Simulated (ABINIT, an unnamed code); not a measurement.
## Converging GW for RbCl (Fm-3m) in ABINIT

What does each rung of G0W0 on RbCl (Fm-3m) cost, and what does it buy?

Main program and level: ABINIT 10.8.3; PBE and many-body steps on it, plane waves.

**1. The structure**

The structure is cubic, space group Fm-3m (No. 225). Conventional cell: a = 6.579 Å, b = 6.579 Å, c = 6.579 Å, α = 90.00°, β = 90.00°, γ = 90.00°. Nearest to Rb lie 6 Cl at 3.29 Å. Nearest to Cl lie 6 Rb at 3.29 Å. Farther neighbours and most contacts between anions are not listed.

The cell and positions come from the Crystallography Open Database and are kept as given unless a step says otherwise.

**2. Empty states on the mesh, 4×4×4 mesh, 1309 bands**

This step: ABINIT 10.8.3; DFT, PBE, plane waves, norm-conserving pseudopotentials.

The sums over transitions need many empty states on a uniform mesh; this step solves for them.

run.abi

```
acell 3*1.0 Angstrom
rprim 
  0.000000000000 3.289500000000 3.289500000000
  3.289500000000 0.000000000000 3.289500000000
  3.289500000000 3.289500000000 -0.000000000000
ntypat 2
znucl 37 17
natom 2
typat 1 2
xred 
  0.000000000000 0.000000000000 0.000000000000
  0.500000000000 0.500000000000 0.500000000000
pp_dirpath "pseudos"
pseudos "Rb.upf, Cl.upf"
ecut 25
ngkpt 4 4 4
nshiftk 1
shiftk 0 0 0
kptopt 1
chksymbreak 0
irdden 1
istwfk *1
nband 1309
prtvol 0
optdriver 6
gwr_task "HDIAGO"
paral_kgb 0
occopt 1
indata_prefix "in"
outdata_prefix "out"
tmpdata_prefix "tmp"
```

On the command line:

```sh
OMP_NUM_THREADS=1 mpirun -n 4 abinit run.abi > log
```

The program printed:

```text
.Version 10.8.3 of ABINIT. v10.8.2 released Aug 2026.

 Symmetries : space group Fm -3 m (#225); Bravais cF (face-center cubic)
[... echo of the input left out ...]
== DATASET  1 ==================================================================
-   mpi_nproc: 4, omp_nthreads: 1 (-1 if OMP is not activated)

--- !DatasetInfo
iteration_state: {dtset: 1, }
dimensions: {natom: 2, nkpt: 8, mband: 1309, nsppol: 1, nspinor: 1, nspden: 1, mpw: 2884, }
cutoff_energies: {ecut:  25.0, pawecutdg:  -1.0, }
[...]
Direct band gap semiconductor
 Fundamental gap:     5.003 (eV)
   VBM:    -1.409 (eV) at k: [ 0.0000E+00,  0.0000E+00,  0.0000E+00]
   CBM:     3.594 (eV) at k: [ 0.0000E+00,  0.0000E+00,  0.0000E+00]
 Direct gap:         5.003 (eV) at k: [ 0.0000E+00,  0.0000E+00,  0.0000E+00]

== END DATASET(S) ==============================================================
================================================================================

 -outvars: echo values of variables after computation  --------
           etotal      0.0000000000E+00
            nband        1309
             nkpt           8
          spgroup         225
 [... the other variables as echoed above ...]

 Calculation completed.
```

The job ended after 35 s (4 MPI ranks of Intel Xeon Platinum 8488C (Sapphire Rapids), shared host; peak memory 2.2 GiB; 2.3 min of CPU time).

This step gave:

| Item | Value |
| --- | --- |
| gap | 5.003 eV |
| k of the valence top | 0, 0, 0 |
| k of the conduction bottom | 0, 0, 0 |
| least direct gap | 5.003 eV |
| k points computed | 8 |
| lowest point of the top converged band, above the valence top | 393.1844 eV |

On this mesh the gap is 5.003 eV.

The density comes from a self-consistent run that is not shown.

**3. Screening, 4×4×4 mesh, 169 bands, screening to 152.4 eV**

The RPA dielectric matrix is built and inverted for each q.

This step: RPA screening on PBE, plane waves, norm-conserving pseudopotentials.

Edit run.abi of step 2 so:

```diff
@@ -20,10 +20,11 @@
 chksymbreak 0
-irdden 1
 istwfk *1
-nband 1309
-prtvol 0
-optdriver 6
-gwr_task "HDIAGO"
-paral_kgb 0
 occopt 1
+irdwfk 1
+optdriver 3
+nband 169
+ecuteps 5.6
+inclvkb 2
+awtr 1
+symchi 1
 indata_prefix "in"
```

The program printed:

```text
.Version 10.8.3 of ABINIT. v10.8.2 released Aug 2026.

 Symmetries : space group Fm -3 m (#225); Bravais cF (face-center cubic)
[... echo of the input left out ...]
== DATASET  1 ==================================================================
-   mpi_nproc: 4, omp_nthreads: 1 (-1 if OMP is not activated)

--- !DatasetInfo
iteration_state: {dtset: 1, }
dimensions: {natom: 2, nkpt: 8, mband: 169, nsppol: 1, nspinor: 1, nspden: 1, mpw: 2884, }
cutoff_energies: {ecut:  25.0, pawecutdg:  -1.0, }
electrons: {nelect:   1.60000000E+01, charge:   0.00000000E+00, occopt:   1.00000000E+00, tsmear:   1.00000000E-02, }

 SCREENING: Calculation of the susceptibility and dielectric matrices

 Based on a program developped by R.W. Godby, V. Olevano, G. Onida, and L. Reining.
 Incorporated in ABINIT by V. Olevano, G.-M. Rignanese, and M. Torrent.
.Using double precision arithmetic ; gwpc =  8

[... cell and pseudopotentials left out ...]
--------------------------------------------------------------------------------

 ==== K-mesh for the wavefunctions ====
 Number of points in the irreducible wedge :     8
[... list of points left out ...]
 Together with 48 symmetry operations and time-reversal symmetry
 yields    64 points in the full Brillouin Zone.

 ==== Q-mesh for the screening function ====
 Number of points in the irreducible wedge :     8
[... list of points left out ...]
 Together with 48 symmetry operations and time-reversal symmetry
 yields    64 points in the full Brillouin Zone.

 setmesh: FFT mesh size selected  =    30x   30x   30
          total number of points  =        27000

 vcoul_init : cutoff-mode = AUXILIARY_FUNCTION
 q-points for optical limit:   1
     1)      0.000010    0.000020    0.000030

- screening: taking advantage of time-reversal symmetry
- Maximum band index for partially occupied states nbvw = 8
- Remaining bands to be divided among processors   nbcw = 161
- Number of bands treated by each node ~40

 Number of electrons calculated from density =   16.0000; Expected =   16.0000
 average of density, n =  0.033305
 r_s =    1.9281
 omega_plasma =   17.6038 [eV]

 calculating chi0 at frequencies [eV] :
  1    0.000000E+00    0.000000E+00
  2    0.000000E+00    1.760384E+01

--------------------------------------------------------------------------------
  q-point number  1        q = ( 0.000000, 0.000000, 0.000000) [r.l.u.]
--------------------------------------------------------------------------------
[... chi0 elements left out ...]
 For q-point:  0.000010 0.000020 0.000030
  dielectric constant =   2.1896
  dielectric constant without local fields =   2.6005

  Average fulfillment of the sum rule on Im[epsilon] for q-point    1 :     84.92  [%]
[... wings left out ...]
  q-point number  2        q = ( 0.250000, 0.000000, 0.000000) [r.l.u.]
--------------------------------------------------------------------------------
[... chi0 elements left out ...]
  Average fulfillment of the sum rule on Im[epsilon] for q-point    2 :     89.83  [%]

 [... 6 further q-points ...]
```

Wall time 32 s (4 MPI ranks); peak memory 1.1 GiB; 2.1 min of CPU time.

Numbers from this step:

* ε∞ with local fields, on this mesh, along the program's q direction: 2.190
* the same without local fields: 2.600
* plasma frequency: 17.60 eV
* plane waves in the screening matrix: 307

Local fields lower ε∞ by 16 %.

**4. 169 bands, 152.4 eV**

The self-energy is evaluated for the states that the input lists, and the levels follow from it, in one-shot runs by the linearised quasiparticle equation.

This step: G0W0 on PBE, plane waves, norm-conserving pseudopotentials.

Edit run.abi of step 3 so:

```diff
@@ -23,8 +23,15 @@
 irdwfk 1
-optdriver 3
+optdriver 4
 nband 169
+gwcalctyp 0
+ecutsigx 25
+symsigma 1
+nkptgw 1
+kptgw 
+  0.0000000000 0.0000000000 0.0000000000
+bdgw 
+  6 12
 ecuteps 5.6
-inclvkb 2
-awtr 1
-symchi 1
+irdscr 1
+ppmodel 1
 indata_prefix "in"
```

The program printed:

```text
.Version 10.8.3 of ABINIT. v10.8.2 released Aug 2026.

 Symmetries : space group Fm -3 m (#225); Bravais cF (face-center cubic)
[... echo of the input left out ...]
== DATASET  1 ==================================================================
-   mpi_nproc: 4, omp_nthreads: 1 (-1 if OMP is not activated)

--- !DatasetInfo
iteration_state: {dtset: 1, }
dimensions: {natom: 2, nkpt: 8, mband: 169, nsppol: 1, nspinor: 1, nspden: 1, mpw: 2884, }
cutoff_energies: {ecut:  25.0, pawecutdg:  -1.0, }
electrons: {nelect:   1.60000000E+01, charge:   0.00000000E+00, occopt:   1.00000000E+00, tsmear:   1.00000000E-02, }

 SIGMA: Calculation of the GW corrections

 Based on a program developped by R.W. Godby, V. Olevano, G. Onida, and L. Reining.
 Incorporated in ABINIT by V. Olevano, G.-M. Rignanese, and M. Torrent.
.Using double precision arithmetic ; gwpc =  8

[... cell and pseudopotentials left out ...]
--------------------------------------------------------------------------------

 ==== K-mesh for the wavefunctions ====
 Number of points in the irreducible wedge :     8
[... list of points left out ...]
 Together with 48 symmetry operations and time-reversal symmetry
 yields    64 points in the full Brillouin Zone.

 ==== Q-mesh for screening function ====
 Number of points in the irreducible wedge :     8
[... list of points left out ...]
 Together with 48 symmetry operations and time-reversal symmetry
 yields    64 points in the full Brillouin Zone.

 vcoul_init : cutoff-mode = AUXILIARY_FUNCTION
 q-points for optical limit:   1
     1)      0.000010    0.000020    0.000030
 setmesh: FFT mesh size selected  =    40x   40x   40
          total number of points  =        64000

 Number of electrons calculated from density =   16.0000; Expected =   16.0000
 average of density, n =  0.033305
 r_s =    1.9281
 omega_plasma =   17.6038 [eV]

 === KS Band Gaps ===
  >>>> For spin  1
   Minimum direct gap =   5.0027 [eV], located at k-point      :   0.0000  0.0000  0.0000
   Fundamental gap    =   5.0027 [eV], Top of valence bands at :   0.0000  0.0000  0.0000
                                       Bottom of conduction at :   0.0000  0.0000  0.0000
 SIGMA fundamental parameters:
 PLASMON POLE MODEL  1
 number of plane-waves for SigmaX                 2837
 number of plane-waves for SigmaC and W            307
 number of plane-waves for wavefunctions          2837
 number of bands                                   169
 number of independent spin polarizations            1
 number of spinorial components                      1
 number of k-points in IBZ                           8
 number of q-points in IBZ                           8
 number of symmetry operations                      48
 number of k-points in BZ                           64
 number of q-points in BZ                           64
 number of frequencies for dSigma/dE                 9
 frequency step for dSigma/dE [eV]                0.25
 number of omega for Sigma on real axis              0
 max omega for Sigma on real axis  [eV]           0.00
 zcut for avoiding poles [eV]                     0.10

 EPSILON^-1 parameters (SCR file):
 dimension of the eps^-1 matrix on file            307
 dimension of the eps^-1 matrix used               307
 number of plane-waves for wavefunctions          2837
 number of bands                                   169
 number of q-points in IBZ                           8
 number of frequencies                               2
 number of real frequencies                          1
 number of imag frequencies                          1

 matrix elements of self-energy operator (all in [eV])

 Perturbative Calculation

--- !SelfEnergy_ee
iteration_state: {dtset: 1, }
kpoint     : [   0.000,    0.000,    0.000, ]
spin       : 1
KS_gap     :    5.003
QP_gap     :    7.773
Delta_QP_KS:    2.770
data: !SigmaeeData |
     Band     E0 <VxcDFT>   SigX SigC(E0)      Z dSigC/dE  Sig(E)    E-E0       E
        6  -1.409 -14.024 -18.548   1.920   0.806  -0.240 -16.124  -2.099  -3.508
        7  -1.409 -14.024 -18.548   1.920   0.806  -0.240 -16.124  -2.099  -3.508
        8  -1.409 -14.024 -18.548   1.920   0.806  -0.240 -16.124  -2.099  -3.508
        9   3.594  -6.590  -3.001  -2.823   0.875  -0.143  -5.919   0.671   4.264
       10   6.578  -7.734  -3.429  -2.862   0.872  -0.147  -6.476   1.258   7.836
       11   6.578  -7.734  -3.429  -2.862   0.872  -0.147  -6.476   1.258   7.836
       12   6.578  -7.734  -3.429  -2.862   0.872  -0.147  -6.476   1.258   7.836

== END DATASET(S) ==============================================================
================================================================================

 -outvars: echo values of variables after computation  --------
           etotal      0.0000000000E+00
            nband         169
             nkpt           8
          spgroup         225
 [... the other variables as echoed above ...]

 Calculation completed.
```

Wall time 12 s (4 MPI ranks); peak memory 1 GiB; 46 s of CPU time.

Numbers from this step:

| Item | Value |
| --- | --- |
| G0W0 gap on the points computed | 7.772 eV |
| starting gap on the mesh | 5.003 eV |
| k of the valence top | 0, 0, 0 |
| k of the conduction bottom | 0, 0, 0 |
| Z at the valence top | 0.806 |
| Z at the conduction bottom | 0.875 |
| least direct G0W0 gap on the computed points | 7.772 eV |

The gap on the mesh goes from 5.00 eV to 7.77 eV, a correction of +2.77 eV.

**5. Screening, 4×4×4 mesh, 535 bands, screening to 283 eV**

This step: RPA screening on PBE, plane waves, norm-conserving pseudopotentials.

Edit run.abi of step 4 so:

```diff
@@ -23,15 +23,8 @@
 irdwfk 1
-optdriver 4
-nband 169
-gwcalctyp 0
-ecutsigx 25
-symsigma 1
-nkptgw 1
-kptgw 
-  0.0000000000 0.0000000000 0.0000000000
-bdgw 
-  6 12
-ecuteps 5.6
-irdscr 1
-ppmodel 1
+optdriver 3
+nband 535
+ecuteps 10.4
+inclvkb 2
+awtr 1
+symchi 1
 indata_prefix "in"
```

The program printed:

```text
.Version 10.8.3 of ABINIT. v10.8.2 released Aug 2026.

 Symmetries : space group Fm -3 m (#225); Bravais cF (face-center cubic)
[... echo of the input left out ...]
== DATASET  1 ==================================================================
-   mpi_nproc: 4, omp_nthreads: 1 (-1 if OMP is not activated)

--- !DatasetInfo
iteration_state: {dtset: 1, }
dimensions: {natom: 2, nkpt: 8, mband: 535, nsppol: 1, nspinor: 1, nspden: 1, mpw: 2884, }
cutoff_energies: {ecut:  25.0, pawecutdg:  -1.0, }
electrons: {nelect:   1.60000000E+01, charge:   0.00000000E+00, occopt:   1.00000000E+00, tsmear:   1.00000000E-02, }

 SCREENING: Calculation of the susceptibility and dielectric matrices

 Based on a program developped by R.W. Godby, V. Olevano, G. Onida, and L. Reining.
 Incorporated in ABINIT by V. Olevano, G.-M. Rignanese, and M. Torrent.
.Using double precision arithmetic ; gwpc =  8

[... cell and pseudopotentials left out ...]
--------------------------------------------------------------------------------

 ==== K-mesh for the wavefunctions ====
 Number of points in the irreducible wedge :     8
[... list of points left out ...]
 Together with 48 symmetry operations and time-reversal symmetry
 yields    64 points in the full Brillouin Zone.

 ==== Q-mesh for the screening function ====
 Number of points in the irreducible wedge :     8
[... list of points left out ...]
 Together with 48 symmetry operations and time-reversal symmetry
 yields    64 points in the full Brillouin Zone.

 setmesh: FFT mesh size selected  =    36x   36x   36
          total number of points  =        46656

 vcoul_init : cutoff-mode = AUXILIARY_FUNCTION
 q-points for optical limit:   1
     1)      0.000010    0.000020    0.000030

- screening: taking advantage of time-reversal symmetry
- Maximum band index for partially occupied states nbvw = 8
- Remaining bands to be divided among processors   nbcw = 527
- Number of bands treated by each node ~131

 Number of electrons calculated from density =   16.0000; Expected =   16.0000
 average of density, n =  0.033305
 r_s =    1.9281
 omega_plasma =   17.6038 [eV]

 calculating chi0 at frequencies [eV] :
  1    0.000000E+00    0.000000E+00
  2    0.000000E+00    1.760384E+01

--------------------------------------------------------------------------------
  q-point number  1        q = ( 0.000000, 0.000000, 0.000000) [r.l.u.]
--------------------------------------------------------------------------------
[... chi0 elements left out ...]
 For q-point:  0.000010 0.000020 0.000030
  dielectric constant =   2.1892
  dielectric constant without local fields =   2.6010

  Average fulfillment of the sum rule on Im[epsilon] for q-point    1 :     94.98  [%]
[... wings left out ...]
  q-point number  2        q = ( 0.250000, 0.000000, 0.000000) [r.l.u.]
--------------------------------------------------------------------------------
[... chi0 elements left out ...]
  Average fulfillment of the sum rule on Im[epsilon] for q-point    2 :     95.81  [%]

 [... 6 further q-points ...]
```

The job ended after 4.9 min (4 MPI ranks; peak memory 4 GiB; 20 min of CPU time).

Numbers from this step:

| Property | Result |
| --- | --- |
| ε∞ with local fields, on this mesh, along the program's q direction | 2.189 |
| the same without local fields | 2.601 |
| plasma frequency | 17.60 eV |
| plane waves in the screening matrix | 749 |

(Continued in part 2 of 2.)

[Paths, hosts, dates, memory and timing lines, banners, echoed tables and standing remarks are left out of the program output.]

[Logs are printed without paths, hosts, clocks, repeated set-up lines and the standing remarks that a program may print on its own settings, such as how far it seeks lower states.]

[Runs of the session that timed out or met a known fault of the program may be left out.]

[Hosts, paths, dates, database ids (printed as entryN), source tags and the programs' standing remarks are cut or masked in the printed files.]

[G0W0 gaps are taken among the corrected bands and points alone; a level outside them can change the order at an edge.]

[Where the unnamed code stands beside ABINIT at settings called matched, ABINIT's density can come from a denser mesh and the files from another edition; pairs whose starting gaps differed by over 0.03 eV were left out, so agreement reads better than it is.]
